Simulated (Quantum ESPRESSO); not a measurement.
# AlAs (F-43m): converging a phonon run, part 2 of 8

Wanted: convergence of the phonon frequencies of AlAs (F-43m).

Quantum ESPRESSO 7.5; DFT LDA, scalar-relativistic, plane waves, PseudoDojo norm-conserving pseudopotentials.

So far. Step 2 (A first look): A gap of 1.3 eV opens on this mesh, so the crystal is taken as an insulator; the start stands at -1.5 GPa. Step 4 (Self-consistent run for the response): The cell stands at -0.12 GPa, close enough for phonons. The relaxed cell has a = 5.624 Å (conventional setting).

### Step 5. Linear response at Γ

At q = 0 one unit cell holds all displacements; symmetry groups them into irreducible representations that are solved one by one. The response to a field gives ε∞ and the Born charges, which polar modes need.

ph.in

```
phonons
 &inputph
    prefix='x',
    outdir='./tmp',
    fildyn='g.dyn',
    tr2_ph=1.0d-18,
    epsil=.true.,
 /
0.000000000000 0.000000000000 0.000000000000
```

The run is started by

```bash
OMP_NUM_THREADS=1 mpirun -n 4 ph.x -nk 4 -in ph.in > ph.out
```

Output:

```text
[banners, grids, parts of the stress and lines that vanish by symmetry left out]
[banner, memory and clock lines left out]
Program PHONON v.7.5

     ./tmp/x.save/

     IMPORTANT: XC functional enforced from input :
     Exchange-correlation= PW
                           (   1   4   0   0   0   0   0)
     Any further DFT definition will be discarded
     Please, verify this is what you really want

     G-vector sticks info

     Reading collected, re-writing distributed wavefunctions in ./tmp/

     Number and degeneracy of irreps per q-point
       N         xq(1)         xq(2)         xq(3)   N irreps
       1   0.000000000   0.000000000   0.000000000       2
        3   3

     Calculation of q =    0.0000000   0.0000000   0.0000000

     phonons

     bravais-lattice index     =            2
     lattice parameter (alat)  =      10.6280  a.u.
     unit-cell volume          =     300.1220 (a.u.)^3
     number of atoms/cell      =            2
     number of atomic types    =            2
     kinetic-energy cut-off    =      80.0000  Ry
     charge density cut-off    =     320.0000  Ry
     convergence threshold     =      1.0E-18
     beta                      =       0.7000
     number of iterations used =            4
     Exchange-correlation= PW
                           (   1   4   0   0   0   0   0)

     celldm(1)=   10.62803  celldm(2)=    0.00000  celldm(3)=    0.00000
     celldm(4)=    0.00000  celldm(5)=    0.00000  celldm(6)=    0.00000

     crystal axes: (cart. coord. in units of alat)
               a(1) = ( -0.5000  0.0000  0.5000 )
               a(2) = (  0.0000  0.5000  0.5000 )
               a(3) = ( -0.5000  0.5000  0.0000 )

     reciprocal axes: (cart. coord. in units 2 pi/alat)
               b(1) = ( -1.0000 -1.0000  1.0000 )
               b(2) = (  1.0000  1.0000  1.0000 )
               b(3) = ( -1.0000  1.0000 -1.0000 )

     Atoms inside the unit cell:

     Cartesian axes

     site n.  atom      mass           positions (alat units)
        1  Al     26.9815   tau(    1) = (    0.00000    0.00000    0.00000  )
        2  As     74.9216   tau(    2) = (   -0.25000    0.25000    0.25000  )

     Computing dynamical matrix for
                    q = (   0.0000000   0.0000000   0.0000000 )

     25 Sym.Ops. (with q -> -q+G )

     G cutoff =  915.5781  (  29003 G-vectors)     FFT grid: ( 45, 45, 45)
     number of k points=    72
                       cart. coord. in units 2pi/alat
        k(    1) = (   0.0000000   0.0000000   0.0000000), wk =   0.0011574
        k(    2) = (  -0.0833333   0.0833333  -0.0833333), wk =   0.0092593
        k(    3) = (  -0.1666667   0.1666667  -0.1666667), wk =   0.0092593
        [... further k-points left out ...]

     PseudoPot. # 1 for Al read from file:
     ./pseudo/Al.upf
     Pseudo is Norm-conserving + core correction, Zval =  3.0
     Using radial grid of 1854 points,  6 beta functions with:
                l(1) =   0
                l(2) =   0
                l(3) =   1
                l(4) =   1
                l(5) =   2
                l(6) =   2

     PseudoPot. # 2 for As read from file:
     ./pseudo/As.upf
     Pseudo is Norm-conserving + core correction, Zval = 15.0
     Using radial grid of 1326 points,  6 beta functions with:
                l(1) =   0
                l(2) =   0
                l(3) =   1
                l(4) =   1
                l(5) =   2
                l(6) =   2

     Mode symmetry, T_d (-43m)  point group:

     Electric field:
     Dielectric constant
     Born effective charges as d Force / d E

     Atomic displacements:
     There are    2 irreducible representations

     Representation     1      3 modes -  To be done

     Representation     2      3 modes -  To be done

     Alpha used in Ewald sum =   2.8000

     Electric Fields Calculation

      iter #   1   av.it.:   7.6
      thresh= 1.000E-02 alpha_mix =  0.700 |ddv_scf|^2 =  1.022E-07

      iter #   2   av.it.:  14.9
      thresh= 3.197E-05 alpha_mix =  0.700 |ddv_scf|^2 =  8.634E-09

      iter #   3   av.it.:  15.7
      thresh= 9.292E-06 alpha_mix =  0.700 |ddv_scf|^2 =  2.993E-10

      iter #   4   av.it.:  15.5
      thresh= 1.730E-06 alpha_mix =  0.700 |ddv_scf|^2 =  3.708E-12

      iter #   5   av.it.:  15.1
      thresh= 1.926E-07 alpha_mix =  0.700 |ddv_scf|^2 =  1.194E-14

      iter #   6   av.it.:  14.2
      thresh= 1.093E-08 alpha_mix =  0.700 |ddv_scf|^2 =  3.030E-16

      iter #   7   av.it.:  15.4
      thresh= 1.741E-09 alpha_mix =  0.700 |ddv_scf|^2 =  1.810E-18

      iter #   8   av.it.:  15.5
      thresh= 1.345E-10 alpha_mix =  0.700 |ddv_scf|^2 =  2.196E-20

     End of electric fields calculation

          Dielectric constant in cartesian axis

          (       9.454206415       0.000000000      -0.000000000 )
          (       0.000000000       9.454206415      -0.000000000 )
          (       0.000000000      -0.000000000       9.454206415 )

          Effective charges (d Force / dE) in cartesian axis without acoustic sum rule applied (asr)

           atom    1  Al    Mean Z*:        2.13013
      Ex  (        2.13013       -0.00000        0.00000 )
      Ey  (       -0.00000        2.13013        0.00000 )
      Ez  (       -0.00000        0.00000        2.13013 )
           atom    2  As    Mean Z*:       -2.13690
      Ex  (       -2.13690        0.00000        0.00000 )
      Ey  (        0.00000       -2.13690        0.00000 )
      Ez  (        0.00000        0.00000       -2.13690 )

          Effective charges Sum: Mean:       -0.00678
             -0.00678        0.00000        0.00000
              0.00000       -0.00678        0.00000
              0.00000        0.00000       -0.00678

          Effective charges (d Force / dE) in cartesian axis with asr applied:
           atom    1  Al    Mean Z*:        2.13352
      E*x (        2.13352       -0.00000       -0.00000 )
      E*y (       -0.00000        2.13352       -0.00000 )
      E*z (       -0.00000       -0.00000        2.13352 )
           atom    2  As    Mean Z*:       -2.13352
      E*x (       -2.13352        0.00000        0.00000 )
      E*y (        0.00000       -2.13352        0.00000 )
      E*z (        0.00000        0.00000       -2.13352 )

     Representation #   1 modes #   1   2   3

     Self-consistent Calculation

      iter #   1   av.it.:  10.8
      thresh= 1.000E-02 alpha_mix =  0.700 |ddv_scf|^2 =  4.338E-06

      iter #   2   av.it.:  15.9
      thresh= 2.083E-04 alpha_mix =  0.700 |ddv_scf|^2 =  1.072E-06

      iter #   3   av.it.:  15.4
      thresh= 1.035E-04 alpha_mix =  0.700 |ddv_scf|^2 =  6.363E-10

      iter #   4   av.it.:  13.6
      thresh= 2.522E-06 alpha_mix =  0.700 |ddv_scf|^2 =  3.390E-12

      iter #   5   av.it.:  14.6
      thresh= 1.841E-07 alpha_mix =  0.700 |ddv_scf|^2 =  9.149E-14

      iter #   6   av.it.:  14.0
      thresh= 3.025E-08 alpha_mix =  0.700 |ddv_scf|^2 =  9.189E-16

      iter #   7   av.it.:  14.9
      thresh= 3.031E-09 alpha_mix =  0.700 |ddv_scf|^2 =  1.715E-17

      iter #   8   av.it.:  14.3
      thresh= 4.141E-10 alpha_mix =  0.700 |ddv_scf|^2 =  9.848E-19

     End of self-consistent calculation

     Convergence has been achieved

     Representation #   2 modes #   4   5   6

     Self-consistent Calculation

      iter #   1   av.it.:   5.2
      thresh= 1.000E-02 alpha_mix =  0.700 |ddv_scf|^2 =  1.698E-09

      iter #   2   av.it.:  15.0
      thresh= 4.121E-06 alpha_mix =  0.700 |ddv_scf|^2 =  1.090E-10

      iter #   3   av.it.:  15.8
      thresh= 1.044E-06 alpha_mix =  0.700 |ddv_scf|^2 =  1.617E-11

      iter #   4   av.it.:  15.5
      thresh= 4.021E-07 alpha_mix =  0.700 |ddv_scf|^2 =  3.855E-13

      iter #   5   av.it.:  15.1
      thresh= 6.209E-08 alpha_mix =  0.700 |ddv_scf|^2 =  1.496E-15

      iter #   6   av.it.:  15.3
      thresh= 3.868E-09 alpha_mix =  0.700 |ddv_scf|^2 =  2.309E-17

      iter #   7   av.it.:  15.0
      thresh= 4.805E-10 alpha_mix =  0.700 |ddv_scf|^2 =  5.997E-19

     End of self-consistent calculation

     Convergence has been achieved

     Number of q in the star =    1
     List of q in the star:
          1   0.000000000   0.000000000   0.000000000

          Dielectric constant in cartesian axis

          (       9.454206415       0.000000000      -0.000000000 )
          (       0.000000000       9.454206415      -0.000000000 )
          (       0.000000000      -0.000000000       9.454206415 )

          Effective charges (d Force / dE) in cartesian axis without acoustic sum rule applied (asr)

           atom    1  Al    Mean Z*:        2.13013
      Ex  (        2.13013       -0.00000        0.00000 )
      Ey  (       -0.00000        2.13013        0.00000 )
      Ez  (       -0.00000        0.00000        2.13013 )
           atom    2  As    Mean Z*:       -2.13690
      Ex  (       -2.13690        0.00000        0.00000 )
      Ey  (        0.00000       -2.13690        0.00000 )
      Ez  (        0.00000        0.00000       -2.13690 )

          Effective charges Sum: Mean:       -0.00678
             -0.00678        0.00000        0.00000
              0.00000       -0.00678        0.00000
              0.00000        0.00000       -0.00678

          Effective charges (d Force / dE) in cartesian axis with asr applied:
           atom    1  Al    Mean Z*:        2.13352
      E*x (        2.13352       -0.00000       -0.00000 )
      E*y (       -0.00000        2.13352       -0.00000 )
      E*z (       -0.00000       -0.00000        2.13352 )
           atom    2  As    Mean Z*:       -2.13352
      E*x (       -2.13352        0.00000        0.00000 )
      E*y (        0.00000       -2.13352        0.00000 )
      E*z (        0.00000        0.00000       -2.13352 )

     Diagonalizing the dynamical matrix

     q = (    0.000000000   0.000000000   0.000000000 )

 **************************************************************************
     freq (    1) =       0.122172 [THz] =       4.075206 [cm-1]
     freq (    2) =       0.122172 [THz] =       4.075206 [cm-1]
     freq (    3) =       0.122172 [THz] =       4.075206 [cm-1]
     freq (    4) =      10.759874 [THz] =     358.910768 [cm-1]
     freq (    5) =      10.759874 [THz] =     358.910768 [cm-1]
     freq (    6) =      10.759874 [THz] =     358.910768 [cm-1]
 **************************************************************************

     Mode symmetry, T_d (-43m)  point group:

     freq (   1-   3) =          4.1  [cm-1]   --> T_2  G_15 P_4   I+R
     freq (   4-   6) =        358.9  [cm-1]   --> T_2  G_15 P_4   I+R
```

Run time: 6.7 min. Hardware: 4 MPI ranks of Arm Neoverse V1, shared host.

Numbers from this step:

| Quantity | Value |
| --- | --- |
| miss of the charge sum rule | 0.006770 e |
| largest acoustic frequency at the zone centre before the sum rule | 4.08 cm⁻¹ |
| highest optical zone-centre mode (no LO-TO term) | 358.9 cm⁻¹ |
| lowest optical zone-centre mode | 358.9 cm⁻¹ |
| mean high-frequency dielectric constant | 9.454 |
| largest Born charge in size (third of the trace) | 2.137 e |

Born charge (rows field, columns displacement), before the sum rule (e), principal values of the symmetric part by kind of site:

```csv
atom,atoms with these values,low,middle,high,mean
Al1,1,2.13,2.13,2.13,2.13
As2,1,-2.14,-2.14,-2.14,-2.14
```

In full for Al1:

```
2.13 0.00 0.00
0.00 2.13 0.00
0.00 0.00 2.13
```

High-frequency dielectric tensor:

```
9.45 0.00 0.00
0.00 9.45 0.00
0.00 0.00 9.45
```

The acoustic modes at Γ come out as far as 4.1 cm⁻¹ from zero, where they should vanish, a small numerical error; the Born charges miss their sum rule by 0.0068 e, which is good.

### Step 6. Zone-centre analysis

A rigid shift of the crystal must cost nothing, but grids and finite bases break this; the acoustic sum rule is imposed before the matrix is diagonalised again. With Born charges the intensities follow, and the static dielectric tensor.

dynmat.in

```
 &input
    fildyn='g.dyn',
    asr='simple',
    fileig='dynmat.eig',
    lperm=.true.,
 /
```

The run is started by

```bash
dynmat.x -in dynmat.in > dynmat.out
```

Output:

```text
[banner, memory and clock lines left out]
Program DYNMAT v.7.5

     Reading Dynamical Matrix from file g.dyn
     ...Force constants read
     ...epsilon and Z* read
     A direction for q was not specified:TO-LO splitting will be absent

     Polarizability (A^3 units)
     multiply by 0.261913 for Clausius-Mossotti correction
        29.920177    0.000000    0.000000
         0.000000   29.920177   -0.000000
        -0.000000   -0.000000   29.920177

     IR activities are in (D/A)^2/amu units

# mode   [cm-1]    [THz]      IR
    1      0.00    0.0000    0.0000
    2      0.00    0.0000    0.0000
    3      0.00    0.0000    0.0000
    4    358.90   10.7595    5.2939
    5    358.90   10.7595    5.2939
    6    358.90   10.7595    5.2939

Electronic dielectric permittivity tensor (relative, adimensional)
         9.454206    0.000000    0.000000
         0.000000    9.454206   -0.000000
        -0.000000   -0.000000    9.454206

 ... with zone-center polar mode contributions
        11.425187    0.000000    0.000000
         0.000000   11.425187    0.000000
         0.000000    0.000000   11.425187
```

The job ended after 0.48 s (1 thread).

Numbers from this step:

| Property | Result |
| --- | --- |
| mean static dielectric constant | 11.43 |

Unit eigenvectors of the mass-weighted matrix after the sum rule; no LO-TO term. The modes at Γ (shares of kinetic energy by element, %):

| mode | frequency (cm⁻¹) | symmetry | Al % | As % |
| --- | --- | --- | --- | --- |
| 1 | 0.0 | acoustic | 26 | 74 |
| 2 | 0.0 | acoustic | 26 | 74 |
| 3 | 0.0 | acoustic | 26 | 74 |
| 4 | 358.9 | T2 | 74 | 26 |
| 5 | 358.9 | T2 | 74 | 26 |
| 6 | 358.9 | T2 | 74 | 26 |

Displacements in mode 5 (358.9 cm⁻¹), the largest set to 1:
```
Al1  0.00  0.00  1.00
As2  0.00  0.00 -0.36
```

Degenerate modes summed, no LO-TO term. Infrared lines, with heights relative to the strongest:

```csv
position (cm⁻¹),lines merged,label,"IR intensity, relative"
359,3,T2,100
```

Static dielectric tensor (ions relaxed, fixed cell):

```
11.43  0.00  0.00
 0.00 11.43  0.00
 0.00  0.00 11.43
```

The rule moves no optical mode by more than 0.1 cm⁻¹.

### Step 7. Modes along a direction of q (1 0 0)

A longitudinal polar mode sets up a macroscopic field that stiffens it; the term hangs on the direction from which q goes to zero.

dynmat.in

```
 &input
    fildyn='g.dyn',
    asr='simple',
    fileig='dynmat.eig',
    q(1)=1.0,
    q(2)=0.0,
    q(3)=0.0,
 /
```

The run is started by

```bash
dynmat.x -in dynmat.in > dynmat.out
```

Output:

```text
[banner, memory and clock lines left out]
Program DYNMAT v.7.5

     Reading Dynamical Matrix from file g.dyn
     ...Force constants read
     ...epsilon and Z* read

     Polarizability (A^3 units)
     multiply by 0.261913 for Clausius-Mossotti correction
        29.920177    0.000000    0.000000
         0.000000   29.920177   -0.000000
        -0.000000   -0.000000   29.920177

     IR activities are in (D/A)^2/amu units

# mode   [cm-1]    [THz]      IR
    1     -0.00   -0.0000    0.0000
    2      0.00    0.0000    0.0000
    3      0.00    0.0000    0.0000
    4    358.90   10.7595    5.2939
    5    358.90   10.7595    5.2939
    6    394.54   11.8280    5.2939
```

Wall time 0.46 s (1 thread).

Read from the output:

```
highest mode moved by the LO-TO term : 394.5 cm⁻¹
```

Zone-centre frequencies as printed; negative means imaginary. Modes:

| mode | frequency (cm⁻¹) |
| --- | --- |
| 1 | 0 |
| 2 | 0 |
| 3 | 0 |
| 4 | 358.9 |
| 5 | 358.9 |
| 6 | 394.5 |

The field moves one mode, from 359 to 394 cm⁻¹; the others stay.

### Step 8. Ground state, cutoff 28 Ry

Energy, stress and frequencies converge at unlike rates, so the cutoff is scanned on the frequencies themselves.

scf.in

```
 &control
    calculation='scf',
    prefix='x',
    outdir='./tmp',
    pseudo_dir='./pseudo',
    tprnfor=.true.,
    tstress=.true.,
 /
 &system
    ibrav=2,
    celldm(1)=10.62802548,
    nat=2,
    ntyp=2,
    ecutwfc=28.0,
    occupations='fixed',
    nbnd=11,
 /
 &electrons
    conv_thr=1.0d-12,
    mixing_beta=0.7,
    electron_maxstep=100,
 /
ATOMIC_SPECIES
 Al     26.9815  Al.upf
 As     74.9216  As.upf
ATOMIC_POSITIONS crystal
 Al     0.000000000   0.000000000   0.000000000
 As     0.250000000   0.250000000   0.250000000
K_POINTS automatic
 12 12 12 0 0 0
```

The run is started by

```bash
OMP_NUM_THREADS=1 mpirun -n 4 pw.x -nk 4 -in scf.in > scf.out
```

Output:

```text
[banners, grids, parts of the stress and lines that vanish by symmetry left out]
[banner, memory and clock lines left out]
Program PWSCF v.7.5

[...]
kinetic-energy cutoff     =      28.0000  Ry
     charge density cutoff     =     112.0000  Ry
     scf convergence threshold =      1.0E-12
[...]
Exchange-correlation= SLA  PW   NOGX NOGC
                           (   1   4   0   0   0   0   0)
[...]
24 Sym. Ops. (no inversion) found
[...]
number of k points=    72
[...]
End of self-consistent calculation
[...]
highest occupied, lowest unoccupied level (ev):     5.9993    7.0027
!    total energy              =    -198.97291834 Ry
[...]
convergence has been achieved in  12 iterations
[...]
atom    1 type  1   force =     0.00000000    0.00000000   -0.00000000
     atom    2 type  2   force =     0.00000000   -0.00000000    0.00000000
     Total force =     0.000000     Total SCF correction =     0.000000
[...]
total   stress  (Ry/bohr**3)                   (kbar)     P=   -15507.30
[...]
XML data file, charge density, pseudopotentials, collected wavefunctions
```

The job ended after 3.5 s (4 MPI ranks; 14 s of CPU time).

### Step 9. Linear response at Γ, cutoff 28 Ry

It starts from a fresh copy of the ground state of step 8.

Changes to ph.in since step 5:

```diff
@@ -4,3 +4,3 @@
     outdir='./tmp',
-    fildyn='g.dyn',
+    fildyn='s.dyn',
     tr2_ph=1.0d-18,
```

The run is started by

```bash
OMP_NUM_THREADS=1 mpirun -n 4 ph.x -nk 4 -in ph.in > ph.out
```

Output:

```text
[banners, grids, parts of the stress and lines that vanish by symmetry left out]
[banner, memory and clock lines left out]
Program PHONON v.7.5

[...]
Exchange-correlation= PW
                           (   1   4   0   0   0   0   0)
[...]
kinetic-energy cut-off    =      28.0000  Ry
     charge density cut-off    =     112.0000  Ry
     convergence threshold     =      1.0E-18
[...]
Exchange-correlation= PW
                           (   1   4   0   0   0   0   0)
[...]
q = (   0.0000000   0.0000000   0.0000000 )
     25 Sym.Ops. (with q -> -q+G )
     G cutoff =  320.4523  (   5985 G-vectors)     FFT grid: ( 25, 25, 25)
     number of k points=    72
[...]
Mode symmetry, T_d (-43m)  point group:
[...]
Dielectric constant
[...]
End of electric fields calculation
          Dielectric constant in cartesian axis
          (       8.653476346       0.000000000       0.000000000 )
[...]
Ey  (        0.00000        2.42824        0.00000 )
      Ez  (        0.00000        0.00000        2.42824 )
           atom    2  As    Mean Z*:       -0.57919
      Ex  (       -0.57919       -0.00000       -0.00000 )
      Ey  (       -0.00000       -0.57919        0.00000 )
      Ez  (       -0.00000        0.00000       -0.57919 )
          Effective charges Sum: Mean:        1.84905
[...]
Effective charges (d Force / dE) in cartesian axis with asr applied:
           atom    1  Al    Mean Z*:        1.50372
[...]
atom    2  As    Mean Z*:       -1.50372
[...]
q = (    0.000000000   0.000000000   0.000000000 )
[...]
freq (    1) =      -0.130679 [THz] =      -4.358979 [cm-1]
     freq (    2) =      -0.130679 [THz] =      -4.358979 [cm-1]
     freq (    3) =      -0.130679 [THz] =      -4.358979 [cm-1]
     freq (    4) =       9.584293 [THz] =     319.697604 [cm-1]
     freq (    5) =       9.584293 [THz] =     319.697604 [cm-1]
     freq (    6) =       9.584293 [THz] =     319.697604 [cm-1]
[...]
Mode symmetry, T_d (-43m)  point group:
     freq (   1-   3) =         -4.4  [cm-1]   --> T_2  G_15 P_4   I+R
     freq (   4-   6) =        319.7  [cm-1]   --> T_2  G_15 P_4   I+R
```

It took 50 s on 4 MPI ranks.

### Step 10. Ground state, cutoff 40 Ry

Changes to scf.in since step 8:

```diff
@@ -13,3 +13,3 @@
     ntyp=2,
-    ecutwfc=28.0,
+    ecutwfc=40.0,
     occupations='fixed',
```

The run is started by

```bash
OMP_NUM_THREADS=1 mpirun -n 4 pw.x -nk 4 -in scf.in > scf.out
```

Output:

```text
[banners, grids, parts of the stress and lines that vanish by symmetry left out]
[banner, memory and clock lines left out]
Program PWSCF v.7.5

[...]
kinetic-energy cutoff     =      40.0000  Ry
     charge density cutoff     =     160.0000  Ry
     scf convergence threshold =      1.0E-12
[...]
Exchange-correlation= SLA  PW   NOGX NOGC
                           (   1   4   0   0   0   0   0)
[...]
24 Sym. Ops. (no inversion) found
[...]
number of k points=    72
[...]
c_bands:  1 eigenvalues not converged
[...]
End of self-consistent calculation
[...]
highest occupied, lowest unoccupied level (ev):     6.3987    7.9422
!    total energy              =    -212.09893986 Ry
[...]
convergence has been achieved in  10 iterations
[...]
atom    1 type  1   force =     0.00000000    0.00000000    0.00000000
     atom    2 type  2   force =     0.00000000    0.00000000    0.00000000
     Total force =     0.000000     Total SCF correction =     0.000000
[...]
total   stress  (Ry/bohr**3)                   (kbar)     P=    -7978.28
[...]
XML data file, charge density, pseudopotentials, collected wavefunctions
```

It took 4.5 s on 4 MPI ranks; 17 s of CPU time.

(Part 2 of 8 ends here.)

[Host names and launcher messages were left out of these logs when they were recorded.]

[Logs are printed without paths, hosts, clocks, repeated set-up lines and the standing remarks that a program may print on its own settings, such as how far it seeks lower states.]

[Hosts, paths, dates, database ids (printed as entryN), source tags and the programs' standing remarks are cut or masked in the printed files.]
